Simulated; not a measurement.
## Pt (Fm-3m, 1 atom in the cell): phonons and vibrational spectra

How does Pt (Fm-3m, 1 atom in the cell) vibrate, and is this structure a minimum?

Program: an electronic-structure code. Level of theory: DFT PBEsol, scalar-relativistic, plane waves, PAW. Results are calculated unless marked as measured.

## 1. Starting point

Symmetry: Fm-3m, No. 225, cubic system. The conventional cell has a = 3.922 Å, b = 3.922 Å, c = 3.922 Å, α = 90.00°, β = 90.00°, γ = 90.00°. Nearest to Pt lie 12 Pt at 2.77 Å.

## 2. Relaxation

Harmonic phonons are second derivatives at a point where the forces vanish, and they are wanted at zero stress, so atoms and cell are relaxed first.

Input file input.yaml:

```yaml
crystal:
  lattice:
    - [0.0, 1.9609, 1.9609]
    - [1.9609, 0.0, 1.9609]
    - [1.9609, 1.9609, 0.0]
  atoms:
    - { symbol: Pt, position: [0.0, 0.0, 0.0] }
kpoints:
  mp_grid: { grid: [22, 22, 22] }
hamiltonian:
  xc: pbesol
scf:
  occupations: { method: gaussian, width: 0.1 }
output:
  forces: true
  stress: true
  eigenvalues: true
  write_density: true
  write_potential: true
  elf: true
  volumetric_format: npy
relax:
  adjacent_minimum: "off"
  f_tol: 0.005
  max_steps: 80
  cell: { stress_tol: 0.05 }
```

Command:

```
$ dft run input.yaml --threads 4 --pin off --max-ram 7168MiB --backend cpu --events-out ev --progress --plain --runs-dir out
```

Numbers of over 12 decimals in the logs are rounded to 6 here.

Log:

```text
Engine: dft, x86_64-unknown-linux-gnu
Pseudopotentials: kind: paw
Pseudopotential: Pt, paw, valence charge 18, recommended cutoff 420 eV (normal), Pt.paw
Functional definition: PBEsol
  exchange = pbesol_x
  correlation = pbesol_c
Crystal: 1 atoms, lattice volume = 15.080 Å³
Basis set: ecut = 420 eV, 283 PW (Γ), exchange–correlation on 40×40×40 points (8 copies of the dense FFT grid, shifted against one another)
Bands: 13, of which v1, the nominal top of the filled ones, is band 9 counted from 1 (8 counted from 0)
Symmetry: 48 space group operations
Space group: Fm-3m (ITA 225), of the structure as read, at distance tolerance 2.5e-5 Å
k-points: 328 of 10648
Non-local potential: Pt, projectors of the file, l = 0: 3, l = 1: 2, l = 2: 2, l = 3: 1
PAW form: soft (Blöchl's): semilocal exchange-correlation on the pseudo side does not see the compensation charge
PAW frozen core: Pt, regenerated for the run's functional, and the local potential with it (the file was generated under x = pbe(κ = 0.804, μ = 0.219515), c = pbe(β = 0.066725))
PAW one-centre angular grid: Pt, 590 points (default); XC on 64 Gauss nodes
Initial density: superposition of atomic densities (neutral atoms: chi_scale 0, normalization atom), corrected by the library's trained network
Initial wavefunctions: pseudopotential atomic-orbital guess
Functional: x = pbesol(κ = 0.804, μ = 0.123457), c = pbesol(β = 0.046)
SCF iter   1: F=—  HF=-12383.827139 eV  |F-HF|=—  |Δ(HF+E_count)|=         —  Δρ=6.83e-3  dr2=5.34e-3  ethr=1.77e-3  ⟨swp⟩=5.0  Hψ=23616  notcnv=0
preconditioner: auto → none  [metal: Δε(μ)=0.005 eV  Ē_g=14.178 eV  σ=0.100 eV  W_gap=0.03  n_scr=8 (ndim 8)  ℏωp=30.2 eV  f_vac=0.000  D(μ)=1.87/eV (n_scr^D=26)  sad-step TF]
SCF iter   2: F=—  HF=-12383.825701 eV  |F-HF|=—  |Δ(HF+E_count)|=   1.44e-3  Δρ=3.16e-3  dr2=1.04e-3  ethr=2.97e-5  ⟨swp⟩=1.3  Hψ=7214  notcnv=0
SCF iter   3: F=—  HF=-12383.825471 eV  |F-HF|=—  |Δ(HF+E_count)|=   2.30e-4  Δρ=3.83e-4  dr2=8.60e-6  ethr=5.76e-6  ⟨swp⟩=2.0  Hψ=5793  notcnv=0
SCF iter   4: F=—  HF=-12383.825477 eV  |F-HF|=—  |Δ(HF+E_count)|=   5.69e-6  Δρ=6.93e-5  dr2=1.84e-7  ethr=4.78e-8  ⟨swp⟩=2.8  Hψ=7060  notcnv=0
iter 5 did not close the SCF: its close was put off for the readings that it lacked (scf_convergence_deferred on its scf_iter line)
SCF iter   5: F=-12383.825477 eV  HF=-12383.825477 eV  |F-HF|=3.61e-9  |Δ(HF+E_count)|=   1.16e-7  Δρ=7.25e-6  dr2=6.10e-9  ethr=1.02e-9  ⟨swp⟩=2.0  Hψ=6772  notcnv=0
SCF iter   6: F=-12383.825477 eV  HF=-12383.825477 eV  |F-HF|=3.64e-12  |Δ(HF+E_count)|=   1.17e-9  Δρ=5.13e-7  dr2=7.15e-12  ethr=3.39e-11  ⟨swp⟩=4.5  Hψ=20449  notcnv=0
SCF 1 converged in 6 iterations: F = -12383.825477 eV  dr2 = 7.15e-12
  greatest PAW one-centre occupation: 1.000 electrons in one spin orbital (limit 2), on the Pt atom at site 0 (counted from 0), in its partial waves of l = 0
relax step   1: F+E_penalty+E_count = -12383.82547730 eV  Δ(F+E_penalty+E_count) = +0.000e0 eV  max|allowed force component| = 0.000e0 eV/Å  Δτ_max = 0.0000 Å  P = -0.837 GPa  Ω = 15.080 Å³  (6 SCF iters, accepted)
Crystal: 1 atoms, lattice volume = 14.956 Å³
Initial density: handed on by an earlier stage of this run
Initial wavefunctions: those handed on with the density
iter 1 solved again at ethr=1.60e-7 eV; its pass at ethr=3.10e-3 eV (dr2=2.87e-5 eV) is discarded
SCF iter   1: F=—  HF=-12383.825269 eV  |F-HF|=—  |Δ(HF+E_count)|=         —  Δρ=5.99e-4  dr2=3.27e-5  ethr=1.60e-7  ⟨swp⟩=2.0  Hψ=28109  notcnv=0
preconditioner: auto → none  [metal: Δε(μ)=0.005 eV  Ē_g=14.282 eV  σ=0.100 eV  W_gap=0.03  n_scr=8 (ndim 8)  ℏωp=30.4 eV  f_vac=0.000  D(μ)=1.86/eV (n_scr^D=26)]
SCF iter   2: F=—  HF=-12383.825263 eV  |F-HF|=—  |Δ(HF+E_count)|=   6.44e-6  Δρ=2.83e-4  dr2=3.90e-6  ethr=1.60e-7  ⟨swp⟩=2.0  Hψ=5801  notcnv=0
SCF iter   3: F=—  HF=-12383.825263 eV  |F-HF|=—  |Δ(HF+E_count)|=   1.45e-7  Δρ=1.07e-4  dr2=6.14e-7  ethr=2.17e-8  ⟨swp⟩=2.1  Hψ=7304  notcnv=0
SCF iter   4: F=-12383.825263 eV  HF=-12383.825263 eV  |F-HF|=8.20e-10  |Δ(HF+E_count)|=   7.12e-8  Δρ=6.31e-6  dr2=1.59e-9  ethr=5.56e-10  ⟨swp⟩=7.1  Hψ=22073  notcnv=0
SCF 2 converged in 4 iterations: F = -12383.825263 eV  dr2 = 1.59e-9
relax step   2: F+E_penalty+E_count = -12383.82526259 eV  Δ(F+E_penalty+E_count) = +2.147e-4 eV  max|allowed force component| = 0.000e0 eV/Å  Δτ_max = 0.0000 Å  P = +1.542 GPa  Ω = 14.956 Å³  energy of the carried Pulay correction = +4.914e-5 eV  (4 SCF iters, dr2 threshold 1.00e-7 eV, rejected (line search))
Crystal: 1 atoms, lattice volume = 15.036 Å³
iter 1 solved again at ethr=6.15e-8 eV; its pass at ethr=3.10e-3 eV (dr2=1.11e-5 eV) is discarded
SCF iter   1: F=—  HF=-12383.825615 eV  |F-HF|=—  |Δ(HF+E_count)|=         —  Δρ=3.86e-4  dr2=1.38e-5  ethr=6.15e-8  ⟨swp⟩=2.0  Hψ=27170  notcnv=0
preconditioner: auto → none  [metal: Δε(μ)=0.005 eV  Ē_g=14.225 eV  σ=0.100 eV  W_gap=0.03  n_scr=8 (ndim 8)  ℏωp=30.3 eV  f_vac=0.000  D(μ)=1.88/eV (n_scr^D=26)]
SCF iter   2: F=—  HF=-12383.825615 eV  |F-HF|=—  |Δ(HF+E_count)|=   1.39e-7  Δρ=1.83e-4  dr2=1.65e-6  ethr=6.15e-8  ⟨swp⟩=2.0  Hψ=5846  notcnv=0
SCF iter   3: F=—  HF=-12383.825611 eV  |F-HF|=—  |Δ(HF+E_count)|=   4.45e-6  Δρ=6.88e-5  dr2=2.60e-7  ethr=9.17e-9  ⟨swp⟩=2.1  Hψ=7280  notcnv=0
SCF iter   4: F=—  HF=-12383.825611 eV  |F-HF|=—  |Δ(HF+E_count)|=   2.44e-8  Δρ=3.95e-6  dr2=7.15e-10  ethr=1.44e-9  ⟨swp⟩=1.1  Hψ=4304  notcnv=0
SCF iter   5: F=—  HF=-12383.825611 eV  |F-HF|=—  |Δ(HF+E_count)|=  6.69e-10  Δρ=5.46e-7  dr2=1.63e-11  ethr=3.97e-12  ⟨swp⟩=2.1  Hψ=6904  notcnv=0
SCF iter   6: F=-12383.825611 eV  HF=-12383.825611 eV  |F-HF|=0.00e0  |Δ(HF+E_count)|=  7.28e-12  Δρ=1.11e-7  dr2=4.76e-13  ethr=1.00e-12  ⟨swp⟩=5.0  Hψ=15982  notcnv=0
SCF 3 converged in 6 iterations: F = -12383.825611 eV  dr2 = 4.76e-13
relax step   3: F+E_penalty+E_count = -12383.82561067 eV  Δ(F+E_penalty+E_count) = -1.334e-4 eV  max|allowed force component| = 0.000e0 eV/Å  Δτ_max = 0.0000 Å  P = -0.010 GPa  Ω = 15.036 Å³  energy of the carried Pulay correction = +1.734e-5 eV  (6 SCF iters, accepted)
Initial wavefunctions: pseudopotential atomic-orbital guess (no wavefunctions were taken with the density)
iter 1 solved again at ethr=2.14e-8 eV; its pass at ethr=3.10e-3 eV (dr2=3.86e-6 eV) is discarded
SCF iter   1: F=—  HF=-12383.825594 eV  |F-HF|=—  |Δ(HF+E_count)|=         —  Δρ=6.92e-6  dr2=1.21e-9  ethr=2.14e-8  ⟨swp⟩=2.8  Hψ=34143  notcnv=0
preconditioner: auto → none  [metal: Δε(μ)=0.005 eV  Ē_g=14.224 eV  σ=0.100 eV  W_gap=0.03  n_scr=8 (ndim 8)  ℏωp=30.3 eV  f_vac=0.000  D(μ)=1.88/eV (n_scr^D=26)]
SCF iter   2: F=—  HF=-12383.825594 eV  |F-HF|=—  |Δ(HF+E_count)|=   4.19e-7  Δρ=3.16e-6  dr2=2.33e-10  ethr=6.75e-12  ⟨swp⟩=2.1  Hψ=7250  notcnv=0
SCF iter   3: F=—  HF=-12383.825594 eV  |F-HF|=—  |Δ(HF+E_count)|=  5.09e-11  Δρ=7.23e-7  dr2=4.13e-11  ethr=1.30e-12  ⟨swp⟩=2.6  Hψ=7007  notcnv=0
SCF iter   4: F=-12383.825594 eV  HF=-12383.825594 eV  |F-HF|=1.82e-12  |Δ(HF+E_count)|=  1.82e-12  Δρ=1.56e-7  dr2=8.01e-13  ethr=1.00e-12  ⟨swp⟩=5.1  Hψ=16494  notcnv=0
SCF 4 converged in 4 iterations: F = -12383.825594 eV  dr2 = 8.01e-13
relax step   4: F+E_penalty+E_count = -12383.82559442 eV  Δ(F+E_penalty+E_count) = +1.625e-5 eV  max|allowed force component| = 0.000e0 eV/Å  Δτ_max = 0.0000 Å  P = -0.009 GPa  Ω = 15.036 Å³  stress off target by 8.86e-3 GPa  SCF on the basis re-selected at this cell (its energy is not comparable with the rows above)  (4 SCF iters)
basis re-selected at this cell: Δ(F+E_penalty+E_count) = +1.625e-5 eV, ΔP = +0.001 GPa vs the last step (what re-selecting the basis moved, of the pressure what is left beyond the Pulay correction that the steps carried, after the strain that the cell walked since its last selection, with what the two solves' SCF thresholds leave and, on support functions, any second-order correction that the steps lacked; it is no measure of the basis error at this ecutwfc). This SCF's stress stands 8.86e-3 GPa from its target on what of the cell is left free (relax.cell.stress_tol is 5.00e-2 GPa) and its largest allowed force component is 0.00e0 eV/Å (relax.f_tol is 5.00e-3 eV/Å): [rest of the remark cut]
SCF converged after 4 iterations
Free energy (F): -12383.825594 eV
Harris-Foulkes:  -12383.825594 eV  (|F-HF|=1.82e-12)
Internal energy: -12383.816214 eV  (E = F + TS)
E sigma→0 (E₀):  -12383.820904 eV
Entropy (-TS):   -0.009380 eV (-9.380 meV/atom)
Fermi energy:    23.311827 eV
--- Per-component energies (eV) ---
  E_band       = -130.420617
  E_kinetic    = 638.071247
  E_local      = -1459.178063  (includes V_loc(G=0)·N_el)
  E_nonlocal   = 202.921609
  E_hartree    = 540.662665
  E_xc         = -260.489307
  E_vxc        = -302.609677  (∫ρ·V_xc dr)
  E_paw        = -9316.307704  (= ΣΔE_a)
  E_vpaw       = -290.951249  (= ΣTr[D̂ρ^β])
  E_aug_tail   = 0.000198  (compensation charges beyond the density's cutoff)
  E_ewald      = -2729.783841
  E_core_change = 0.286981  (= ΣΔE_core)
  E_smearing   = -0.009380  (= −TS)
  E_closure    = 0.000000  (closes the sum)
  Σ components = -12383.825594   (vs F -12383.825594, Δ=0.00e0)
--- Forces (eV/Å), atoms counted from 1 ---
  atom   1  Pt    -0.00000000    -0.00000000    -0.00000000
  max |Σ_I F_I| component: 8.63e-32 eV/Å
--- Stress (GPa, compression-positive) ---
       -0.008860      -0.000000      -0.000000
       -0.000000      -0.008860      -0.000000
       -0.000000      -0.000000      -0.008860
  P = ⅓ Tr σ = -0.0089 GPa (-0.089 kbar)
--- Band table (eV; the first three rows and the last of 328) ---
  k-point 0: bands = [... 5 lower, 19.4850, 19.4850, 19.4850, 21.6801, 21.6801, 37.8742, 42.8253, 42.8253]
  k-point 1: bands = [... 5 lower, 19.4464, 19.5190, 19.5190, 21.6605, 21.6605, 38.0055, 42.3591, 42.9531]
  k-point 2: bands = [... 5 lower, 19.3420, 19.6129, 19.6129, 21.6124, 21.6124, 38.3762, 41.3062, 43.3289]
  k-point 327: bands = [... 5 lower, 18.3521, 19.0893, 21.3511, 23.8241, 30.4330, 30.9888, 32.1117, 35.3531]
--- Relaxed structure (3 steps of the walk, 2 accepted, 1 SCFs on fresh bases) ---
  F+E_penalty+E_count = -12383.82559442 eV   max|allowed force component| = 0.000e0 eV/Å   (the final SCF, on the basis selected at the relaxed cell)
  cell:  # Å, volume = 15.0361 Å³
    - [0, 1.959002, 1.959002]
    - [1.959002, 0, 1.959002]
    - [1.959002, 1.959002, 0]
  atoms:
    - { symbol: Pt, position: [0.0, 0.0, 0.0] }
```

It took 3.7 s on 4 threads of Intel Xeon Platinum 8375C at 2.90GHz (Ice Lake), shared host; peak memory 0.43 GiB.

Little changed from the start: no atom moved by 0.005 Å and no cell edge by 0.1 %.

This step gave:

```yaml
pressure: -0.008860 GPa
volume_per_atom: 15.04 Å³
gap_on_the_k_mesh: 0 eV
```

ELF in the ac plane of the conventional cell at fractional y = 0.000, with atoms of Pt within 0.2 Å of it. It is the smooth field of the valence electrons, not physical close to the nuclei.

Ten even steps from '0' (0.13) to '9' (0.68), each cell a mean:
```
99842100013689
98632111112478
65322222222346
32222345432223
11123688753211
00125899974210
00136999985210
00136899984210
11124789863211
22223466532222
54322233222234
87532111112368
99742100012589
99852100013699
```
Columns run along a (3.9 Å), rows up along c (3.9 Å), edges of the conventional cell, whose origin can differ from the input's. Atoms in or near the plane, at fractional coordinates: Pt at (0.00, 0.00), Pt at (0.50, 0.50).

Valence density in the ac plane of the conventional cell at fractional y = 0.000, with atoms of Pt within 0.2 Å of it. It is the smooth field of the valence electrons, not physical close to the nuclei.

Ten even steps from '_' (0 e/Å³) to '@' (12 e/Å³), each cell a mean:
```
@@##--________________..++%%
++==..________________..::++
::..____________________....
______________..____________
__________..--==--..________
________..==##%%**--________
________::++@@@@%%==..______
________..++%%@@##--________
________..::++++==..________
__________....::..__________
..__________________________
==--..__________________..--
%%**--________________..==##
@@%%==..______________::++@@
```
Columns run along a (3.9 Å), rows up along c (3.9 Å), edges of the conventional cell, whose origin can differ from the input's. Atoms in or near the plane, at fractional coordinates: Pt at (0.00, 0.00), Pt at (0.50, 0.50).

Electrostatic potential energy in the ac plane of the conventional cell at fractional y = 0.000, with atoms of Pt within 0.2 Å of it. With pseudopotentials it is smooth inside the atoms' cores, unlike the true potential.

Ten even steps from '0' (-62 eV) to '9' (27 eV), each cell a mean:
```
01379999998520
23589999999742
56899999999875
88999877789998
99998533468999
99986310147999
99985200037999
99985200137999
99997422358999
99998755689999
77899988899987
34689999999853
01479999998631
00379999998520
```
Columns run along a (3.9 Å; values clipped at the 3rd and 97th percentile), rows up along c (3.9 Å), edges of the conventional cell, whose origin can differ from the input's. Atoms in or near the plane, at fractional coordinates: Pt at (0.00, 0.00), Pt at (0.50, 0.50).

In this step the volume went from 15.08 to 15.04 Å³/atom.

## 3. Relaxing to small forces for the phonons

Phonons need a cell at rest on their own settings, so the relaxation is repeated with tight tolerances on forces and stress, using the mesh and the filling of the phonon run that follows.

Input file input.yaml:

```yaml
crystal:
  lattice:
    - [0.0, 1.9590018018, 1.9590018018]
    - [1.9590018018, 0.0, 1.9590018018]
    - [1.9590018018, 1.9590018018, 0.0]
  atoms:
    - { symbol: Pt, position: [0.0, 0.0, 0.0] }
kpoints:
  mp_grid: { grid: [24, 24, 24] }
hamiltonian:
  xc: pbesol
scf:
  occupations: { method: methfessel_paxton, width: 0.2 }
output:
  forces: true
  stress: true
  eigenvalues: true
relax:
  adjacent_minimum: "off"
  f_tol: 0.001
  max_steps: 60
  cell: { stress_tol: 0.01 }
```

Log:

```text
[...]
Crystal: 1 atoms, lattice volume = 15.036 Å³
Basis set: ecut = 420 eV, 283 PW (Γ), exchange–correlation on 40×40×40 points (8 copies of the dense FFT grid, shifted against one another)
Bands: 13, of which v1, the nominal top of the filled ones, is band 9 counted from 1 (8 counted from 0)
Symmetry: 48 space group operations
[...]
k-points: 413 of 13824
[...]
k-point 2: bands = [... 5 lower, 19.3644, 19.5957, 19.5957, 21.6231, 21.6231, 38.3030, 41.5053, 43.2531]
  k-point 412: bands = [... 5 lower, 18.7073, 18.7073, 21.2952, 23.8263, 30.4161, 31.5719, 31.5719, 35.3591]
--- Relaxed structure (3 steps of the walk, 2 accepted, 1 SCFs on fresh bases) ---
[...]
cell:  # Å, volume = 15.0347 Å³
    - [0, 1.958940, 1.958940]
    - [1.958940, 0, 1.958940]
    - [1.958940, 1.958940, 0]
  atoms:
    - { symbol: Pt, position: [0.0, 0.0, 0.0] }
[key lines of the parts left out:]
SCF converged after 4 iterations
Free energy (F): -12383.820512 eV
Fermi energy:    23.316136 eV
P = ⅓ Tr σ = -0.0003 GPa (-0.003 kbar)
```

It took 5.4 s on 4 threads; peak memory 0.43 GiB; 16 s of CPU time.

Little changed from the start: no atom moved by 0.005 Å and no cell edge by 0.1 %.

This step gave:

```
pressure        : -3.20e-4 GPa
volume per atom : 15.03 Å³
```

The forces vanish by symmetry and the pressure is 0.000 GPa, within the tolerances set. The cell now holds 15.03 Å³/atom.

(Continued in part 2 of 2.)

[Logs are printed without paths, hosts, clocks, repeated set-up lines and the standing remarks that a program may print on its own settings, such as how far it seeks lower states.]

[Hosts, paths, dates, database ids (printed as entryN), source tags and the programs' standing remarks are cut or masked in the printed files.]
